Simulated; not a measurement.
# Ge3N4 (P6_3/m): band gap by G0W0 on PBE

How far does one-shot GW move the PBE gap of Ge3N4 (P6_3/m)?

Main program and level: unnamed code; PBE, then G0W0 on it, plane waves, PAW.

Most raw output is cut from this account.

In doubt: masses and optical values from hybrid runs of this build are listed as unsure (in some of the runs), which bears on the screening that GW takes from such a start.

### 1. Set-up

It takes space group P6_3/m (No. 176, hexagonal). The conventional cell has a = 8.051 Å, b = 8.051 Å, c = 3.084 Å, α = 90.00°, β = 90.00°, γ = 120.00°. Ge has 4 N at 1.83 to 1.85 Å nearest. N has 3 Ge at 1.83 Å nearest. Nearest to N lie 3 Ge at 1.84 to 1.85 Å. Farther neighbours and most contacts between anions are not listed.

Structure file:

```xyz
14
Lattice="8.0509 0.0000 0.0000 -4.0255 6.9723 0.0000 0.0000 0.0000 3.0835" Properties=species:S:1:pos:R:3 pbc="T T T"
Ge    5.7275    1.6419    2.3126
Ge    1.4418    5.7811    0.7709
Ge    0.2602    2.8331    0.7709
Ge    3.7653    4.1392    2.3126
Ge    2.5836    1.1912    2.3126
Ge   -1.7020    5.3304    0.7709
N     4.0255    2.3241    2.3126
N     0.0000    4.6482    0.7709
N     1.4755    6.7821    2.3126
N     2.9152    4.6689    0.7709
N     6.6112    2.1132    0.7709
N    -2.5858    4.8591    2.3126
N     2.5499    0.1902    0.7709
N     1.1102    2.3034    2.3126
```

The cell and positions are those that the Materials Project relaxed with its own functionals (PBE, PBE+U or r2SCAN), kept fixed. The default PAW set here is soft_2. Its files were made with PBE.

### 2. Bands along the symmetry lines

Levels along a band path and on the mesh show where this functional puts the band edges.

This step: DFT, PBE, plane waves, PAW.

File input.yaml:

```yaml
crystal:
  lattice:
    - [8.0509314886, 0.0, 0.0]
    - [-4.0254657443, 6.9723111933, 0.0]
    - [0.0, 0.0, 3.08352139]
  atoms:
    - { symbol: Ge, position: [0.8291483, 0.2354845, 0.75] }
    - { symbol: Ge, position: [0.5936638, 0.8291483, 0.25] }
    - { symbol: Ge, position: [0.2354845, 0.4063362, 0.25] }
    - { symbol: Ge, position: [0.7645155, 0.5936638, 0.75] }
    - { symbol: Ge, position: [0.4063362, 0.1708517, 0.75] }
    - { symbol: Ge, position: [0.1708517, 0.7645155, 0.25] }
    - { symbol: "N", position: [0.66666667, 0.33333333, 0.75] }
    - { symbol: "N", position: [0.33333333, 0.66666667, 0.25] }
    - { symbol: "N", position: [0.6696316, 0.97271698, 0.75] }
    - { symbol: "N", position: [0.69691462, 0.6696316, 0.25] }
    - { symbol: "N", position: [0.97271698, 0.30308538, 0.25] }
    - { symbol: "N", position: [0.02728302, 0.69691462, 0.75] }
    - { symbol: "N", position: [0.3303684, 0.02728302, 0.25] }
    - { symbol: "N", position: [0.30308538, 0.3303684, 0.75] }
kpoints:
  mp_grid: { grid: [6, 6, 8] }
  band_path:
    path:
      - [[0.0, 0.0, 0.0], [0.5, 0.0, 0.0], [0.33333333, 0.33333333, 0.0], [0.0, 0.0, 0.0], [0.0, 0.0, 0.5], [0.5, 0.0, 0.5], [0.33333333, 0.33333333, 0.5], [0.0, 0.0, 0.5]]
      - [[0.5, 0.0, 0.5], [0.5, 0.0, 0.0]]
      - [[0.33333333, 0.33333333, 0.5], [0.33333333, 0.33333333, 0.0]]
    npoints: 10
hamiltonian:
  xc: pbe
scf:
  occupations: { method: fermi_dirac, width: 0.02 }
  n_extra_bands: 8
output:
  eigenvalues: true
  write_density: true
  write_potential: true
  elf: true
  volumetric_format: npy
```

The run is started by

```
$ dft run input.yaml --threads 2 --pin off --max-ram 92160MiB --backend cuda --events-out ev --progress --plain --runs-dir out --devices 1 --max-vram 13GiB  # rebuilt from the run's record
```

Run time: 7.8 s. Hardware: 1 × NVIDIA H100 80GB HBM3 (shared by 6 runs) with 2 threads of AMD EPYC 7R13 (Zen 3), shared host; peak memory 1.1 GiB.

This step gave:

```
filled bands         : 62
gap                  : 2.161 eV
valence top at       : Γ
conduction bottom at : Γ
least direct gap     : 2.161 eV
```

Over mesh and path the gap is 2.161 eV, direct, at k = Γ.

Electronic bands along the path, in eV, zero at the top of the highest nominally filled band:

| point | band 59 | band 60 | band 61 | band 62 | band 63 | band 64 | band 65 | band 66 |
| --- | --- | --- | --- | --- | --- | --- | --- | --- |
| Γ | -0.86 | -0.45 | -0.23 | 0.00 | 2.16 | 3.51 | 3.51 | 3.71 |
| halfway | -0.94 | -0.47 | -0.18 | -0.02 | 2.72 | 3.50 | 3.77 | 3.81 |
| M | -1.08 | -0.51 | -0.11 | -0.05 | 3.25 | 3.49 | 3.90 | 3.95 |
| halfway | -1.00 | -0.61 | -0.10 | -0.06 | 3.40 | 3.60 | 3.87 | 3.94 |
| K | -0.82 | -0.82 | -0.08 | -0.08 | 3.59 | 3.80 | 3.80 | 3.95 |
| halfway | -0.92 | -0.51 | -0.17 | -0.02 | 2.86 | 3.56 | 3.74 | 3.84 |
| Γ | -0.86 | -0.45 | -0.23 | 0.00 | 2.16 | 3.51 | 3.51 | 3.71 |
| halfway | -1.14 | -0.98 | -0.98 | -0.15 | 4.23 | 4.66 | 4.66 | 6.03 |
| A | -1.21 | -1.21 | -1.21 | -1.21 | 4.38 | 4.38 | 4.38 | 4.38 |
| halfway | -1.18 | -1.18 | -0.98 | -0.98 | 4.16 | 4.16 | 4.68 | 4.68 |
| L | -1.13 | -1.13 | -0.88 | -0.88 | 3.92 | 3.92 | 5.06 | 5.06 |
| halfway | -1.09 | -1.09 | -0.91 | -0.91 | 3.97 | 3.97 | 5.06 | 5.06 |
| H | -1.03 | -1.03 | -0.96 | -0.96 | 4.03 | 4.03 | 5.05 | 5.05 |
| halfway | -1.16 | -1.16 | -0.96 | -0.96 | 4.12 | 4.12 | 4.75 | 4.75 |
| A | -1.21 | -1.21 | -1.21 | -1.21 | 4.38 | 4.38 | 4.38 | 4.38 |
| jump to L | -1.13 | -1.13 | -0.88 | -0.88 | 3.92 | 3.92 | 5.06 | 5.06 |
| halfway | -1.03 | -0.96 | -0.80 | -0.47 | 4.04 | 4.70 | 5.16 | 5.44 |
| M | -1.08 | -0.51 | -0.11 | -0.05 | 3.25 | 3.49 | 3.90 | 3.95 |
| jump to H | -1.03 | -1.03 | -0.96 | -0.96 | 4.03 | 4.03 | 5.05 | 5.05 |
| halfway | -1.20 | -1.09 | -0.68 | -0.68 | 4.44 | 4.44 | 4.77 | 5.88 |
| K | -0.82 | -0.82 | -0.08 | -0.08 | 3.59 | 3.80 | 3.80 | 3.95 |

Valence density in the ab plane at fractional z = 0.250, with atoms of Ge and N within 0.2 Å of it. It is the smooth field of the valence electrons, not physical close to the nuclei.

Ten steps, logarithmic in the rise over the least value, from '0' (0 e/Å³) to '9' (44 e/Å³), each cell a mean:
```
00001234310000111000000
00001222100002331000000
00012221000026752000000
00135421001159952100000
00379731112268632211000
01599522332244223321000
01465234442111244421000
01222234431111344420000
00111234321001344210000
00001233210001222100000
00001122100001110000000
00001343100000000000000
11114884100000000000000
22227984100000000000012
43236741000000000000124
43223310000000000000244
42111000000000000001244
21000000000000000001233
00000000010000000001111
00000001221000000000000
00000013332000000000000
00000134432000000000000
00000244431000000000000
```
Columns run along a (8.1 Å), rows up along b (8.1 Å). Atoms in or near the plane, at fractional coordinates: Ge at (0.59, 0.83), Ge at (0.24, 0.41), Ge at (0.17, 0.76), N at (0.33, 0.67), N at (0.70, 0.67), N at (0.97, 0.30), N at (0.33, 0.03).

Electrostatic potential energy in the ab plane at fractional z = 0.250, with atoms of Ge and N within 0.2 Å of it. With pseudopotentials it is smooth inside the atoms' cores, unlike the true potential.

Ten even steps from '_' (-44 eV) to '@' (14 eV), each cell a mean:
```
@@@@@@@@@@##--::++@@@@@@@@%%######%%@@@@@@@@@@
@@@@@@@@%%##**##%%@@@@@@##++====++%%@@@@@@@@@@
@@@@@@##**++**%%@@@@@@%%++--::--++%%@@@@@@@@@@
@@@@##==----==##@@@@%%**--....--**%%@@@@@@@@@@
@@##==::..::==##%%%%##++::..::==##%%@@@@@@@@@@
%%**--....--****==++##++----++**====##@@@@@@@@
%%++--::--++++..__::##********::__..**@@@@@@@@
%%**====**##::____==%%%%%%%%++____::%%@@@@@@@@
%%%%####%%##::__--%%@@@@@@@@==..::**@@@@@@@@@@
@@@@@@@@@@%%****##@@@@@@@@@@##**%%@@@@@@@@@@@@
@@@@@@@@%%##****##%%@@@@@@@@@@@@@@@@@@@@@@@@@@
@@@@@@%%**==--==**%%@@@@@@@@@@@@@@@@@@@@@@@@@@
@@@@%%##==::::--**%%@@@@@@@@@@@@@@@@@@@@@@@@@@
######++::..::==##@@@@@@@@@@@@@@@@@@@@@@@@@@%%
..==**==::::--**%%@@@@@@@@@@@@@@@@@@@@@@@@##::
__++##++====**%%@@@@@@@@@@@@@@@@@@@@@@@@##::__
--##%%##**##%%@@@@@@@@@@@@@@@@@@@@@@@@@@**..__
%%@@@@%%%%@@@@@@@@@@@@@@@@@@@@@@@@@@@@%%**====
@@@@@@@@@@@@@@@@@@@@@@@@@@@@@@@@@@@@@@@@@@@@@@
@@@@@@@@@@@@@@@@%%%%@@@@@@@@@@@@@@@@@@@@@@@@@@
@@@@@@@@@@@@%%++::==%%@@@@@@@@@@@@@@@@@@@@@@@@
@@@@@@@@@@@@++____--%%@@@@@@@@@@@@@@@@@@@@@@@@
@@@@@@@@@@%%::____**@@@@@@@@@@%%%%@@@@@@@@@@@@
```
Columns run along a (8.1 Å; values clipped at the 3rd and 97th percentile), rows up along b (8.1 Å). Atoms in or near the plane, at fractional coordinates: Ge at (0.59, 0.83), Ge at (0.24, 0.41), Ge at (0.17, 0.76), N at (0.33, 0.67), N at (0.70, 0.67), N at (0.97, 0.30), N at (0.33, 0.03).

### 3. One-shot GW

G0W0 replaces the xc potential by a self-energy built once from the orbitals of the start. Levels are corrected in the window of bands that the input names, at points of the mesh.

This step: G0W0 on PBE, plane waves, PAW.

input.yaml, the sections that differ from step 2:

```yaml
kpoints:
  mp_grid: { grid: [3, 3, 4] }
scf:
  occupations: { method: fixed }
gw:
  n_empty_bands: 795
  ecut_chi: 160.0
  qp_bands: [v4, c4]
  qp_kpoints: band_edges
  screening: { model: contour_deformation }
# crystal, hamiltonian: as in step 2
# output: removed
```

The job ended after 39 s (1 × NVIDIA H100 80GB HBM3 (shared by 6 runs) with 2 threads; peak memory 2.4 GiB).

Numbers from this step:

```
bands summed                                    : 857
RPA ε∞ on this mesh (eigenvalues)               : 4.874, 4.874, 5.496
plane waves in the screening matrix             : 793
q-points in the mesh                            : 36
G0W0 gap over the corrected points              : 3.639 eV
k of the valence top                            : 0, 0, 0
k of the conduction bottom                      : 0, 0, 0
starting gap on the mesh                        : 2.161 eV
Z at the valence top                            : 0.7634
Z at the conduction bottom                      : 0.8046
least direct G0W0 gap over the corrected points : 3.639 eV
```

Over 8 of 9 irreducible mesh points the G0W0 gap is 3.639 eV, direct, at k = Γ. The PBE gap of this run on the mesh is 2.161 eV. The two states that bound the G0W0 gap lie that far apart at the start, so the correction of the gap is 3.639 − 2.161 = +1.478 eV. The start of this run differs from the step before in mesh (6×6×8 and 3×3×4).

Labels follow the order of the start: v1 is the top filled band, c1 the lowest empty one; levels that stay degenerate share a row, the window can cut a multiplet, doubted levels are not marked in this list, bands outside the window were not corrected, and the list may be a part of the corrected levels. The levels before and after the correction (eV, zero at the valence-band top of each column):

|  | conduction bottom | valence top |
| --- | --- | --- |
| Kohn-Sham | 2.16 | 0.00 |
| G0W0 | 3.64 | 0.00 |

|  | level | occupation | energy (eV) |
| --- | --- | --- | --- |
| Kohn-Sham | Γ v4 | 2 | -0.856 |
| Kohn-Sham | Γ v3 | 2 | -0.444 |
| Kohn-Sham | Γ v2 | 2 | -0.226 |
| Kohn-Sham | Γ v1 | 2 | 0.000 |
| Kohn-Sham | Γ c1 | 0 | 2.161 |
| Kohn-Sham | Γ c2-c3 | 0 | 3.505 |
| Kohn-Sham | Γ c4 | 0 | 3.706 |
| G0W0 | Γ v4 | 2 | -0.874 |
| G0W0 | Γ v3 | 2 | -0.480 |
| G0W0 | Γ v2 | 2 | -0.235 |
| G0W0 | Γ v1 | 2 | 0.000 |
| G0W0 | Γ c1 | 0 | 3.639 |
| G0W0 | Γ c2-c3 | 0 | 4.990 |
| G0W0 | Γ c4 | 0 | 5.077 |

The parts of the quasiparticle energy for the two states that bound the G0W0 gap, in eV on the run's own scale (QP = start + Σx + Σc − Vxc, with Σc at the quasiparticle energy):

| edge | k | band | start | Σx | Σc | Vxc | Z | QP |
| --- | --- | --- | --- | --- | --- | --- | --- | --- |
| valence top | Γ | 62 | 8.881 | −22.509 | 3.510 | −18.245 | 0.763 | 8.126 |
| conduction bottom | Γ | 63 | 11.042 | −12.849 | −4.073 | −17.646 | 0.805 | 11.765 |

### 4. Spin-orbit coupling

This run has two-component orbitals with spin-orbit coupling.

This step: DFT, PBE with spin-orbit coupling, plane waves, PAW.

input.yaml, as its differences from that of step 3:

```diff
@@ -21,3 +21,12 @@
 kpoints:
-  mp_grid: { grid: [3, 3, 4] }
+  mp_grid: { grid: [6, 6, 8] }
+  band_path:
+    path:
+      - [0.0, 0.0, 0.0]
+      - [0.5, 0.0, 0.0]
+      - [0.33333333, 0.33333333, 0.0]
+      - [0.0, 0.0, 0.5]
+      - [0.5, 0.0, 0.5]
+      - [0.33333333, 0.33333333, 0.5]
+    npoints: 1
 hamiltonian:
@@ -26,7 +35,11 @@
   occupations: { method: fixed }
-gw:
-  n_empty_bands: 795
-  ecut_chi: 160.0
-  qp_bands: [v4, c4]
-  qp_kpoints: band_edges
-  screening: { model: contour_deformation }
+  n_extra_bands: 16
+magnetization:
+  noncollinear: true
+  spin_orbit: true
+output:
+  eigenvalues: true
+  write_density: true
+  write_potential: true
+  elf: true
+  volumetric_format: npy
```

The job ended after 9.4 s (1 × NVIDIA H100 80GB HBM3 (shared by 6 runs) with 2 threads; peak memory 1.6 GiB).

This step gave:

| Property | Result |
| --- | --- |
| gap | 2.161 eV |
| valence top at | Γ |
| conduction bottom at | Γ |
| least direct gap | 2.161 eV |

Over mesh and listed points the gap is 2.161 eV, direct, at k = Γ. PBE+SOC against PBE: 2.161 − 2.161 = +0.000 eV, with the same mesh, set of files (read in its fully relativistic form for the spin-orbit run) and cutoff, and both edges at the same k points. The spin-orbit run sees mesh and listed points alone, so its gap is an upper bound: the coupling can move an edge off these points, and the change over the zone, its sign included where it is small, is not known.

### 5. The runs together

Each gap is the least one over the points named; times are wall times on shared hosts, not benchmarks. A G0W0 time includes the run's own self-consistent start. Runs with listed points see these and the mesh alone, so an edge that moves elsewhere is missed. Rows marked * are further runs, not shown as steps, whose inputs differ from the G0W0 step on the same start in the columns given; solver thresholds can differ too.

| level | mesh | files, cutoff | bands summed, screening | points | gap (eV) | valence top | conduction bottom | least direct gap (eV) | time |
| --- | --- | --- | --- | --- | --- | --- | --- | --- | --- |
| PBE | 6×6×8 | soft_2 PAW, 420 eV | - | mesh and path | 2.161 | Γ | Γ | 2.161 | 7.8 s |
| PBE+SOC | 6×6×8 | soft_2 PAW, 420 eV | - | mesh and listed points | 2.161 | Γ | Γ | 2.161 | 9.4 s |
| G0W0@PBE* | 3×3×4 | soft_2 PAW, 420 eV | 192, 48 eV | 8 of 9 irreducible mesh points | 3.471 | Γ | Γ | 3.471 | 8.4 s |
| G0W0@PBE* | 3×3×4 | soft_2 PAW, 420 eV | 431, 96 eV | 8 of 9 irreducible mesh points | 3.642 | Γ | Γ | 3.642 | 18 s |
| G0W0@PBE | 3×3×4 | soft_2 PAW, 420 eV | 857, 160 eV | 8 of 9 irreducible mesh points | 3.639 | Γ | Γ | 3.639 | 39 s |
| G0W0@PBE* | 3×3×4 | soft_2 PAW, 420 eV | 431, 96 eV, plasmon pole | 8 of 9 irreducible mesh points | 3.643 | Γ | Γ | 3.643 | 26 s |

### 6. What came out

| Property | Result |
| --- | --- |
| PBE gap over mesh and path | 2.161 eV, direct, at k = Γ |
| G0W0@PBE gap over 8 of 9 irreducible mesh points | 3.639 eV, direct, at k = Γ |
| PBE+SOC gap over mesh and listed points | 2.161 eV |
| GW settings | 3×3×4 mesh, 795 empty bands, screening to 160 eV |
| known limits | finite bands, screening cutoff and k mesh; no spin-orbit coupling in G0W0 |

**Reading.** Over 8 of 9 irreducible mesh points the G0W0 gap is 3.639 eV, direct, at k = Γ. The PBE gap of this run on the mesh is 2.161 eV. The two states that bound the G0W0 gap lie that far apart at the start, so the correction of the gap is 3.639 − 2.161 = +1.478 eV. The valence state moves by 8.126 − 8.881 = −0.755 eV and the conduction state by 11.765 − 11.042 = +0.723 eV, on the run's own scale; with 192 bands the edge states move by −0.082 and +1.228 eV, so the split between the edges depends on the bands and cutoff. Both edges that PBE shows over mesh and path lie at k points where levels were corrected. Levels at other points were not corrected, so a lower G0W0 gap elsewhere in the zone is not ruled out. From 192 bands and 48 eV to 857 bands and 160 eV the gap moves by 3.639 − 3.471 = +0.168 eV (rung by rung 3.471, 3.642, 3.639 eV); bands and screening cutoff rise together, so their parts are not told apart. The gap turns back along the series (3.471, 3.642, 3.639 eV), so no line is drawn and the limit is not known. With the plasmon pole model in place of the contour deformation model and all else as in the G0W0@PBE row with 431 bands, the gap differs by 3.643 − 3.642 = +0.001 eV. G0W0 on other starts in this series, not shown as steps and not all at these settings: 4.310 eV on HSE06 (3×3×4, soft_2 PAW, 431 bands, 96 eV) and 4.519 eV on PBE0 (3×3×4, soft_2 PAW, 431 bands, 96 eV). PBE+SOC against PBE: 2.161 − 2.161 = +0.000 eV, with the same mesh, set of files (read in its fully relativistic form for the spin-orbit run) and cutoff, and both edges at the same k points. The spin-orbit run sees mesh and listed points alone, so its gap is an upper bound: the coupling can move an edge off these points, and the change over the zone, its sign included where it is small, is not known. What spin-orbit coupling does to the G0W0 levels was not computed, so no sum with the G0W0 gap is formed. The G0W0 runs are scalar-relativistic. No pair of G0W0 runs that differ in the mesh alone is shown (3×3×4 is a supercell whose nearest images lie 12 Å apart), so the error from the mesh is not known here. G0W0@PBE runs of this series with other atomic data on the same mesh, not shown as steps, give 3.665 eV (hard PAW, 870 eV, 431 bands, screening to 96 eV; the table's row with the same empty bands and screening cutoff has 3.642 eV); where bands and cutoffs differ too, the part of the files is not isolated.

[Paths, hosts, dates, memory and timing lines, banners, echoed tables and standing remarks are left out of the program output.]

[Logs are printed without paths, hosts, clocks, repeated set-up lines and the standing remarks that a program may print on its own settings, such as how far it seeks lower states.]

[Runs of the session that timed out or met a known fault of the program may be left out.]

[Cells called generated may have been cut or substituted from an entry of the Crystallography Open Database or the Materials Project.]

[Hosts, paths, dates, database ids (printed as entryN), source tags and the programs' standing remarks are cut or masked in the printed files.]

[Where an RPA ε∞ is given, it is that of the G0W0 mesh and is not shown converged in it. Names of k-points follow the symmetry that the program found, which can be lower than the space group named. Band edges on a path are those of the sampled points; other points can move an edge, and change direct to indirect where valleys lie close.]

[Hybrid gaps are those of their k-mesh and are not shown converged in it.]
